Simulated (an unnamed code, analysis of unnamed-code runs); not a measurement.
# V_F-V_F (F2 centre) in LiF (Fm-3m), charge 0

Aim: the structure, spin and electronic states of V_F-V_F (F2 centre) in LiF (Fm-3m) with charge 0. The model is a cell of 64 host atoms with 2 F taken out.

Calculated with the unnamed code; plane-wave PAW DFT, r2SCAN; relaxation and single points of a defect supercell.

This is a report of a sequence of runs, with most program output left out.

## (1) Starting point

The cell holds 62 atoms: 32 Li and 30 F. Its edges and angles: a = 7.979 Å, b = 7.979 Å, c = 7.979 Å, α = 90.0°, β = 90.0°, γ = 90.0°. It derives from LiF (space group Fm-3m). Nearest the centre at fractional (0.250, 0.375, 0.375): Li11 at 1.41 Å, Li18 at 1.41 Å, Li32 at 2.44 Å, Li2 at 2.44 Å, F20 at 2.44 Å, Li24 at 2.44 Å, F13 at 2.44 Å, F44 at 2.44 Å.

As a file:

```xyz
62
Lattice="7.9793 0.0000 0.0000 0.0000 7.9793 0.0000 0.0000 0.0000 7.9793" Properties=species:S:1:pos:R:3 pbc="T T T"
Li    0.0000    0.0000    0.0000
Li    0.0000    1.9948    1.9948
Li    1.9948    0.0000    1.9948
Li    1.9948    1.9948    0.0000
F     0.0000    0.0000    1.9948
F     0.0000    1.9948    0.0000
F     1.9948    0.0000    0.0000
Li    0.0000    0.0000    3.9896
Li    0.0000    1.9948    5.9845
Li    1.9948    0.0000    5.9845
Li    1.9948    1.9948    3.9896
F     0.0000    0.0000    5.9845
F     0.0000    1.9948    3.9896
F     1.9948    0.0000    3.9896
F     1.9948    1.9948    5.9845
Li    0.0000    3.9896    0.0000
Li    0.0000    5.9845    1.9948
Li    1.9948    3.9896    1.9948
Li    1.9948    5.9845    0.0000
F     0.0000    3.9896    1.9948
F     0.0000    5.9845    0.0000
F     1.9948    3.9896    0.0000
F     1.9948    5.9845    1.9948
Li    0.0000    3.9896    3.9896
Li    0.0000    5.9845    5.9845
Li    1.9948    3.9896    5.9845
Li    1.9948    5.9845    3.9896
F     0.0000    3.9896    5.9845
F     0.0000    5.9845    3.9896
F     1.9948    5.9845    5.9845
Li    3.9896    0.0000    0.0000
Li    3.9896    1.9948    1.9948
Li    5.9845    0.0000    1.9948
Li    5.9845    1.9948    0.0000
F     3.9896    0.0000    1.9948
F     3.9896    1.9948    0.0000
F     5.9845    0.0000    0.0000
F     5.9845    1.9948    1.9948
Li    3.9896    0.0000    3.9896
Li    3.9896    1.9948    5.9845
Li    5.9845    0.0000    5.9845
Li    5.9845    1.9948    3.9896
F     3.9896    0.0000    5.9845
F     3.9896    1.9948    3.9896
F     5.9845    0.0000    3.9896
F     5.9845    1.9948    5.9845
Li    3.9896    3.9896    0.0000
Li    3.9896    5.9845    1.9948
Li    5.9845    3.9896    1.9948
Li    5.9845    5.9845    0.0000
F     3.9896    3.9896    1.9948
F     3.9896    5.9845    0.0000
F     5.9845    3.9896    0.0000
F     5.9845    5.9845    1.9948
Li    3.9896    3.9896    3.9896
Li    3.9896    5.9845    5.9845
Li    5.9845    3.9896    5.9845
Li    5.9845    5.9845    3.9896
F     3.9896    3.9896    5.9845
F     3.9896    5.9845    3.9896
F     5.9845    3.9896    3.9896
F     5.9845    5.9845    5.9845
```

Known beforehand: the electronic dielectric constant, 2.09, and the static one, 9.00, computed on the host (DFPT, PBEsol, on the r2SCAN cell), and a cell off the functional's own equilibrium shifts the ionic part.

The cell's shortest repeat is 8.0 Å.

The run is spin-polarised, with the moment locked to 2 μB.

## (2) Geometry, r2SCAN

Random displacements of about 0.05 Å break the site symmetry at the start, so that the relaxation can reach a distorted minimum if there is one. Forces are taken at the zone centre alone. The moment is locked at 2 μB to get this spin state; other moments, where tried, are runs of their own.

q0_M2.relax_smeared/input.yaml

```yaml
crystal:
  lattice:
    - [3.98963446, 0.0, 0.0]
    - [0.0, 3.98963446, 0.0]
    - [0.0, 0.0, 3.98963446]
  atoms:
    - { symbol: Li, position: [0.0, 0.0, 0.0] }
    - { symbol: Li, position: [0.0, 0.5, 0.5] }
    - { symbol: Li, position: [0.5, 0.0, 0.5] }
    - { symbol: Li, position: [0.5, 0.5, 0.0] }
    - { symbol: F, position: [0.0, 0.0, 0.5] }
    - { symbol: F, position: [0.0, 0.5, 0.0] }
    - { symbol: F, position: [0.5, 0.0, 0.0] }
    - { symbol: F, position: [0.5, 0.5, 0.5] }
  supercell: [2, 2, 2]
  defects: [{ vacancy: 30 }, { vacancy: 7 }]
basis:
  ecutwfc: 500
  xc_grid: 2
hamiltonian:
  xc: r2scan
kpoints:
  mp_grid: { grid: [1, 1, 1] }
magnetization:
  spin_polarized: true
  initial_magnetization: 2
  spin_locking: { lock_magnetization: hard }
scf:
  occupations: { method: fermi_dirac, width: 0.01 }
  max_iter: 100
output:
  forces: true
  charged_corrections:
    epsilon: 2.09
    static_epsilon: 9.0
    defect_position: [0.25, 0.375, 0.375]
relax:
  f_tol: 0.01
  max_steps: 80
  random_displacement: { amplitude: 0.05, seed: 4207 }
checkpoint:
  write: "../q0_M2.relax_smeared.run"
  compress: false
  write_wavefunctions: true
  write_every: 100000
```

Launch:

```bash
$ dft run input.yaml --threads 4 --pin off --max-ram 14131MiB --backend cpu --events-out ev --progress --plain --runs-dir out
```

Run time: 72 s. Hardware: 4 threads of Arm Neoverse V1, shared host; peak memory 1.2 GiB; 4.6 min of CPU time.

Relaxation path:

```
step  energy less that of the first step (eV)  largest force component (eV/Å)
   1                                   0.0000                          0.4238
   2                                  -0.2615                          0.2277
   3                                  -0.4369                          0.0199
   4                                  -0.4373                          0.0018
```

The atoms that moved most (Å, from the sites as typed, ahead of the random displacement, the mean shift of all atoms taken out):

```
atom     dx      dy      dz  length
Li11  0.000  -0.034   0.034   0.048
Li18  0.000   0.034  -0.034   0.048
Li27  0.000   0.040   0.013   0.042
Li26  0.000   0.013   0.040   0.042
 Li3  0.000  -0.040  -0.013   0.042
 Li4  0.000  -0.013  -0.039   0.042
Li55  0.034  -0.001  -0.002   0.034
Li32  0.034   0.002   0.001   0.034
```

The largest force component ends at 0.0018 eV/Å, within the tolerance of 0.01 eV/Å. The energy fell by 0.44 eV, counted from the randomly displaced start.

Neighbours of the ideal centre at the end:

```csv
atom,distance (Å)
Li11,1.454
Li18,1.463
F44,2.456
F13,2.460
F51,2.461
F20,2.466
Li55,2.466
Li32,2.469
Li24,2.470
Li2,2.474
```

## (3) Single point

This run also reports how far each state near the gap is spread, and the spin density at the nuclei.

q0_M2.point/input.yaml

```yaml
crystal:
  checkpoint: "../q0_M2.relax_smeared.run"
  host: checkpoint
basis:
  ecutwfc: 500
  xc_grid: 2
hamiltonian:
  xc: r2scan
kpoints:
  mp_grid: { grid: [1, 1, 1] }
magnetization:
  spin_polarized: true
  initial_magnetization: 2
  spin_locking: { lock_magnetization: hard }
scf:
  occupations: { method: fermi_dirac, width: 0.01 }
  max_iter: 100
output:
  forces: true
  eigenvalues: true
  charged_corrections:
    epsilon: 2.09
    static_epsilon: 9.0
    defect_position: [0.25, 0.375, 0.375]
  eigenstates: { localisation: true }
  populations: true
  efg: {}
  band_densities: [{ bands: [v1, v1] }, { bands: [c1, c1] }]
  write_density: true
  write_potential: true
  volumetric_format: npy
checkpoint:
  read: "../q0_M2.relax_smeared.run"
  write: "../q0_M2.point.run"
  compress: false
  write_wavefunctions: false
  write_every: 100000
```

Run time: 24 s. Hardware: 4 threads; peak memory 1.1 GiB; 93 s of CPU time.

States next to the filling edge at the first k-point, on the run's own zero (eigenstates.tsv). The participation number counts the atoms that a state is spread over, of 62; bands count from 0.

| spin | band | energy (eV) | occupation | participation | largest share on | share |
| --- | --- | --- | --- | --- | --- | --- |
| down | 146 | 0.043 | 1.00 | 21.2 | F12 | 0.07 |
| down | 147 | 0.057 | 1.00 | 17.6 | F43 | 0.06 |
| down | 148 | 0.057 | 1.00 | 17.6 | F44 | 0.06 |
| down | 149 | 0.234 | 1.00 | 31.7 | F38 | 0.05 |
| down | 150 | 0.235 | 1.00 | 30.9 | F38 | 0.04 |
| down | 151 | 0.248 | 1.00 | 31.6 | F14 | 0.04 |
| down | 152 | 8.035 | 0.00 | 12.1 | Li11 | 0.17 |
| down | 153 | 9.142 | 0.00 | 15.1 | Li11 | 0.09 |
| down | 154 | 11.063 | 0.00 | 56.4 | Li11 | 0.04 |
| down | 155 | 12.060 | 0.00 | 27.3 | Li2 | 0.07 |
| down | 156 | 12.141 | 0.00 | 34.9 | Li18 | 0.05 |
| up | 148 | 0.041 | 1.00 | 17.2 | F43 | 0.08 |
| up | 149 | 0.222 | 1.00 | 31.4 | F38 | 0.05 |
| up | 150 | 0.223 | 1.00 | 30.8 | F7 | 0.04 |
| up | 151 | 0.236 | 1.00 | 31.4 | F45 | 0.04 |
| up | 152 | 5.866 | 1.00 | 10.7 | Li11 | 0.18 |
| up | 153 | 7.118 | 1.00 | 14.1 | Li11 | 0.10 |
| up | 154 | 10.844 | 0.00 | 47.1 | Li11 | 0.06 |
| up | 155 | 11.518 | 0.00 | 20.5 | Li2 | 0.09 |
| up | 156 | 11.526 | 0.00 | 29.9 | Li3 | 0.06 |
| up | 157 | 11.856 | 0.00 | 22.8 | Li11 | 0.10 |
| up | 158 | 12.045 | 0.00 | 22.5 | Li11 | 0.10 |

Under r2SCAN at the zone centre alone, the highest filled state is spin up, spread over 14 of 62 atoms, and the lowest empty one, 0.92 eV above it, is spin down, spread over 12 of 62 atoms.

Valence electrons by atom (Löwdin), nearest atoms first, with the excess over far atoms of the same element, which can also hold differences between inequivalent host sites (the log counts sites from 0):

| atom | distance from the centre (Å) | electrons | excess |
| --- | --- | --- | --- |
| Li11 | 1.45 | 2.338 | 0.130 |
| Li18 | 1.46 | 2.338 | 0.130 |
| F44 | 2.46 | 7.744 | 0.002 |
| F13 | 2.46 | 7.744 | 0.002 |
| F51 | 2.46 | 7.744 | 0.002 |
| F20 | 2.47 | 7.744 | 0.002 |
| Li55 | 2.47 | 2.281 | 0.073 |
| Li32 | 2.47 | 2.281 | 0.073 |

The atoms' spheres hold 0.40 of the 2 μB, none over 0.04 μB.

Isotropic hyperfine couplings from the contact spin densities (Fermi contact term with core polarisation, no dipolar part), the largest:

```
atom  isotope  distance from the centre (Å)  contact spin density (e/Å³)  A (MHz)
 F13      19F                          2.46                        0.344    107.4
 F20      19F                          2.47                        0.344    107.3
 F51      19F                          2.46                        0.344    107.3
 F44      19F                          2.46                        0.344    107.3
 F22      19F                          3.17                        0.226     70.5
 F23      19F                          3.17                        0.226     70.4
 F14      19F                          3.16                        0.226     70.4
 F15      19F                          3.16                        0.226     70.3
  F6      19F                          3.75                        0.184     57.2
 F28      19F                          3.74                        0.184     57.2
```

Spin density in the bc plane at fractional x = 0.250, through the centre, with atoms of Li and F within 0.45 Å of it.

Ten even steps from '0' (0.00 e/Å³) to '9' (0.10 e/Å³), each cell a mean:
```
0000010000000000000001
0000000000000000000000
0000000000000000000000
0000000000000000000000
0000000000010000010000
0000024000000001400000
0000011001111000100000
0000000013444210000000
0000000135676420000000
0000011247898641000000
2100121358999741010000
4100111367998641000000
0001233467787531000000
0013456666655310000000
0135788765332100000000
0146899863111001400000
0147999863121001200001
0136898752110000000000
0024676531000000000000
0012344310000000000000
1000111100110000000000
4200000000420000000000
```
Columns run along b (8.0 Å), rows up along c (8.0 Å). Atoms in or near the plane, at fractional coordinates: Li at (0.00, 0.25), Li at (0.25, 0.99), F at (0.00, 0.00), Li at (0.00, 0.75), Li at (0.25, 0.50), F at (0.00, 0.50), F at (0.25, 0.75), Li at (0.50, 0.25), Li at (0.75, 0.00), F at (0.50, 0.00), F at (0.75, 0.25), Li at (0.50, 0.75), Li at (0.76, 0.50), F at (0.75, 0.75).

Valence density in the bc plane at fractional x = 0.250, through the centre, with atoms of Li and F within 0.45 Å of it. It is the smooth field of the valence electrons, not physical close to the nuclei.

Values in units of 1e0 e/Å³, 12 rows by 16 columns, each cell a mean:
```
5.0 1.1 0.1 1.5 2.6 0.3 0.4 3.2 5.1 1.2 0.1 1.2 2.3 0.3 0.5 3.4
0.3 0.1 0.1 0.5 0.7 0.2 0.1 0.2 0.3 0.1 0.1 0.5 0.7 0.2 0.1 0.2
4.2 0.4 0.6 5.2 7.8 1.6 0.2 2.3 4.6 0.5 0.6 5.0 8.0 1.8 0.2 2.3
2.1 0.2 0.5 3.2 4.7 1.1 0.1 0.9 1.9 0.2 0.4 3.1 4.8 1.1 0.1 1.2
0.6 0.2 0.1 0.2 0.3 0.1 0.1 0.1 0.1 0.1 0.1 0.2 0.3 0.1 0.1 0.5
7.8 1.6 0.2 2.8 4.2 0.3 0.1 0.1 0.1 0.1 0.1 1.9 4.6 0.6 0.7 5.2
4.8 1.1 0.1 1.1 1.7 0.2 0.1 0.1 0.1 0.1 0.1 0.9 2.2 0.3 0.5 3.2
0.3 0.1 0.1 0.1 0.1 0.1 0.1 0.1 0.1 0.1 0.1 0.4 0.6 0.2 0.1 0.2
3.7 0.3 0.1 0.1 0.1 0.1 0.1 1.7 4.0 0.5 0.6 4.9 7.8 1.7 0.2 2.5
2.2 0.2 0.1 0.1 0.1 0.1 0.1 1.1 2.7 0.3 0.4 3.2 5.1 1.2 0.2 1.5
0.6 0.2 0.1 0.1 0.1 0.1 0.1 0.4 0.6 0.2 0.1 0.2 0.3 0.1 0.1 0.5
7.6 1.6 0.2 2.1 3.7 0.3 0.6 4.9 7.8 1.7 0.2 2.1 4.2 0.4 0.6 5.1
```
Columns run along b (8.0 Å), rows up along c (8.0 Å). Atoms in or near the plane, at fractional coordinates: Li at (0.00, 0.25), Li at (0.25, 0.99), F at (0.00, 0.00), Li at (0.00, 0.75), Li at (0.25, 0.50), F at (0.00, 0.50), F at (0.25, 0.75), Li at (0.50, 0.25), Li at (0.75, 0.00), F at (0.50, 0.00), F at (0.75, 0.25), Li at (0.50, 0.75), Li at (0.76, 0.50), F at (0.75, 0.75).

Electrostatic potential energy in the bc plane at fractional x = 0.250, through the centre, with atoms of Li and F within 0.45 Å of it. With pseudopotentials it is smooth inside the atoms' cores, unlike the true potential.

Ten even steps from '0' (-39 eV) to '9' (10 eV), each cell a mean:
```
0388523797103885237961
5899766899658998678996
8999988999889999899999
6799856998667898569987
2588301697325883016973
1488200597314882005862
4689623898656896238985
8899988999888999889998
8999878999999998889998
2598645899999997457983
0288413699999985126850
0388534799999986336861
6899877899999998778997
8999999999999999999999
6899999998768998569987
3589999997435884016873
1589999997314782005862
4689999998546896237975
8899999999888999889998
8999888999889998889998
2698755898325986457983
0288413686002884126850
```
Columns run along b (8.0 Å; values clipped at the 3rd and 97th percentile), rows up along c (8.0 Å). Atoms in or near the plane, at fractional coordinates: Li at (0.00, 0.25), Li at (0.25, 0.99), F at (0.00, 0.00), Li at (0.00, 0.75), Li at (0.25, 0.50), F at (0.00, 0.50), F at (0.25, 0.75), Li at (0.50, 0.25), Li at (0.75, 0.00), F at (0.50, 0.00), F at (0.75, 0.25), Li at (0.50, 0.75), Li at (0.76, 0.50), F at (0.75, 0.75).

## (4) One more run at this charge

The first relaxation is repeated from another random start, with a change in its input.

q0_M2.try0/input.yaml

```yaml
crystal:
  lattice:
    - [3.98963446, 0.0, 0.0]
    - [0.0, 3.98963446, 0.0]
    - [0.0, 0.0, 3.98963446]
  atoms:
    - { symbol: Li, position: [0.0, 0.0, 0.0] }
    - { symbol: Li, position: [0.0, 0.5, 0.5] }
    - { symbol: Li, position: [0.5, 0.0, 0.5] }
    - { symbol: Li, position: [0.5, 0.5, 0.0] }
    - { symbol: F, position: [0.0, 0.0, 0.5] }
    - { symbol: F, position: [0.0, 0.5, 0.0] }
    - { symbol: F, position: [0.5, 0.0, 0.0] }
    - { symbol: F, position: [0.5, 0.5, 0.5] }
  supercell: [2, 2, 2]
  defects: [{ vacancy: 30 }, { vacancy: 7 }]
basis:
  ecutwfc: 500
  xc_grid: 2
hamiltonian:
  xc: r2scan
kpoints:
  mp_grid: { grid: [1, 1, 1] }
magnetization:
  spin_polarized: true
  initial_magnetization: 2
  spin_locking: { lock_magnetization: hard }
scf:
  occupations: { method: gaussian, width: 0.2 }
  max_iter: 100
output:
  forces: true
  charged_corrections:
    epsilon: 2.09
    static_epsilon: 9.0
    defect_position: [0.25, 0.375, 0.375]
relax:
  f_tol: 0.01
  max_steps: 40
  random_displacement: { amplitude: 0.05, seed: 4306 }
```

The job ended after 72 s (4 threads; peak memory 1.2 GiB; 4.7 min of CPU time).

What was changed: wide smearing. The energy stays within 0.1 meV, so this change doesn't matter here.

From the caveats of place-levels on the r2SCAN run of this state at the zone centre alone, each cut to its opening words:

- charge 0 (2 μB): its only k-point is the zone centre, where a defect's energies can be off by tenths of an eV or more
- charge 0 (2 μB): flagged: stability check not made

## (5) Outcome

| Item | Value |
| --- | --- |
| charge | 0 |
| total moment | 2.00 μB, locked in the input |
| energy over the lowest state of this charge, uncorrected | 0.05 eV |
| energy gained in the first finished relaxation of this state as set up | 0.44 eV, from the randomly displaced start |
| largest displacement from the ideal sites | 0.05 Å |
| atoms nearest to the centre | Li 1.45, Li 1.46, F 2.46, F 2.46, F 2.46, F 2.47, Li 2.47, Li 2.47, Li 2.47, Li 2.47 Å |
| highest filled state at the first k-point | spin up, spread over 14 of 62 atoms |
| lowest empty state at the first k-point | 0.92 eV above it, spin down, spread over 12 of 62 atoms |
| largest contact hyperfine coupling | 107 MHz (19F, F13) |

**Reading.** At charge 0 the cell relaxes by 0.44 eV from its start (a figure that depends in part on that start) in its first finished relaxation; after the last one (r2SCAN) atoms stand up to 0.05 Å from the ideal sites; at the first k-point the highest filled state is spread over 14 of 62 atoms and the lowest empty one lies 0.92 eV above it. place-levels (r2SCAN) holds charge 0 at 0 μB (lowest) and 2 μB (0.05 eV over the lowest), and puts (+1/0) at 6.84 eV above the valence top, with a gap of 10.33 eV. Another run of this charge, with another spin or start, lies 0.05 eV lower under r2SCAN at the zone centre alone, a margin that sampling or further relaxation can turn. The energy fell by 0.437 eV from the randomly displaced start; against the sites as typed, Li11 ends farthest off, by 0.05 Å, once the mean shift is taken out. What this leaves open: sampling at the zone centre alone can move energies of charged and open-shell states by tenths of an eV or more in cells of this size; the images are only 8.0 Å apart; r2SCAN makes the gap too small and tends to spread out bound carriers.

[Logs are printed without paths, hosts, clocks, repeated set-up lines and the standing remarks that a program may print on its own settings, such as how far it seeks lower states.]

[Hosts, paths, dates, database ids (printed as entryN), source tags and the programs' standing remarks are cut or masked in the printed files.]

[A defect's name tells the site on which it was built; relaxed atoms can leave that site.]

[For some hosts the program warned that the k-mesh of the response run may be too coarse for force constants and the static dielectric constant; such warnings are not shown here.]
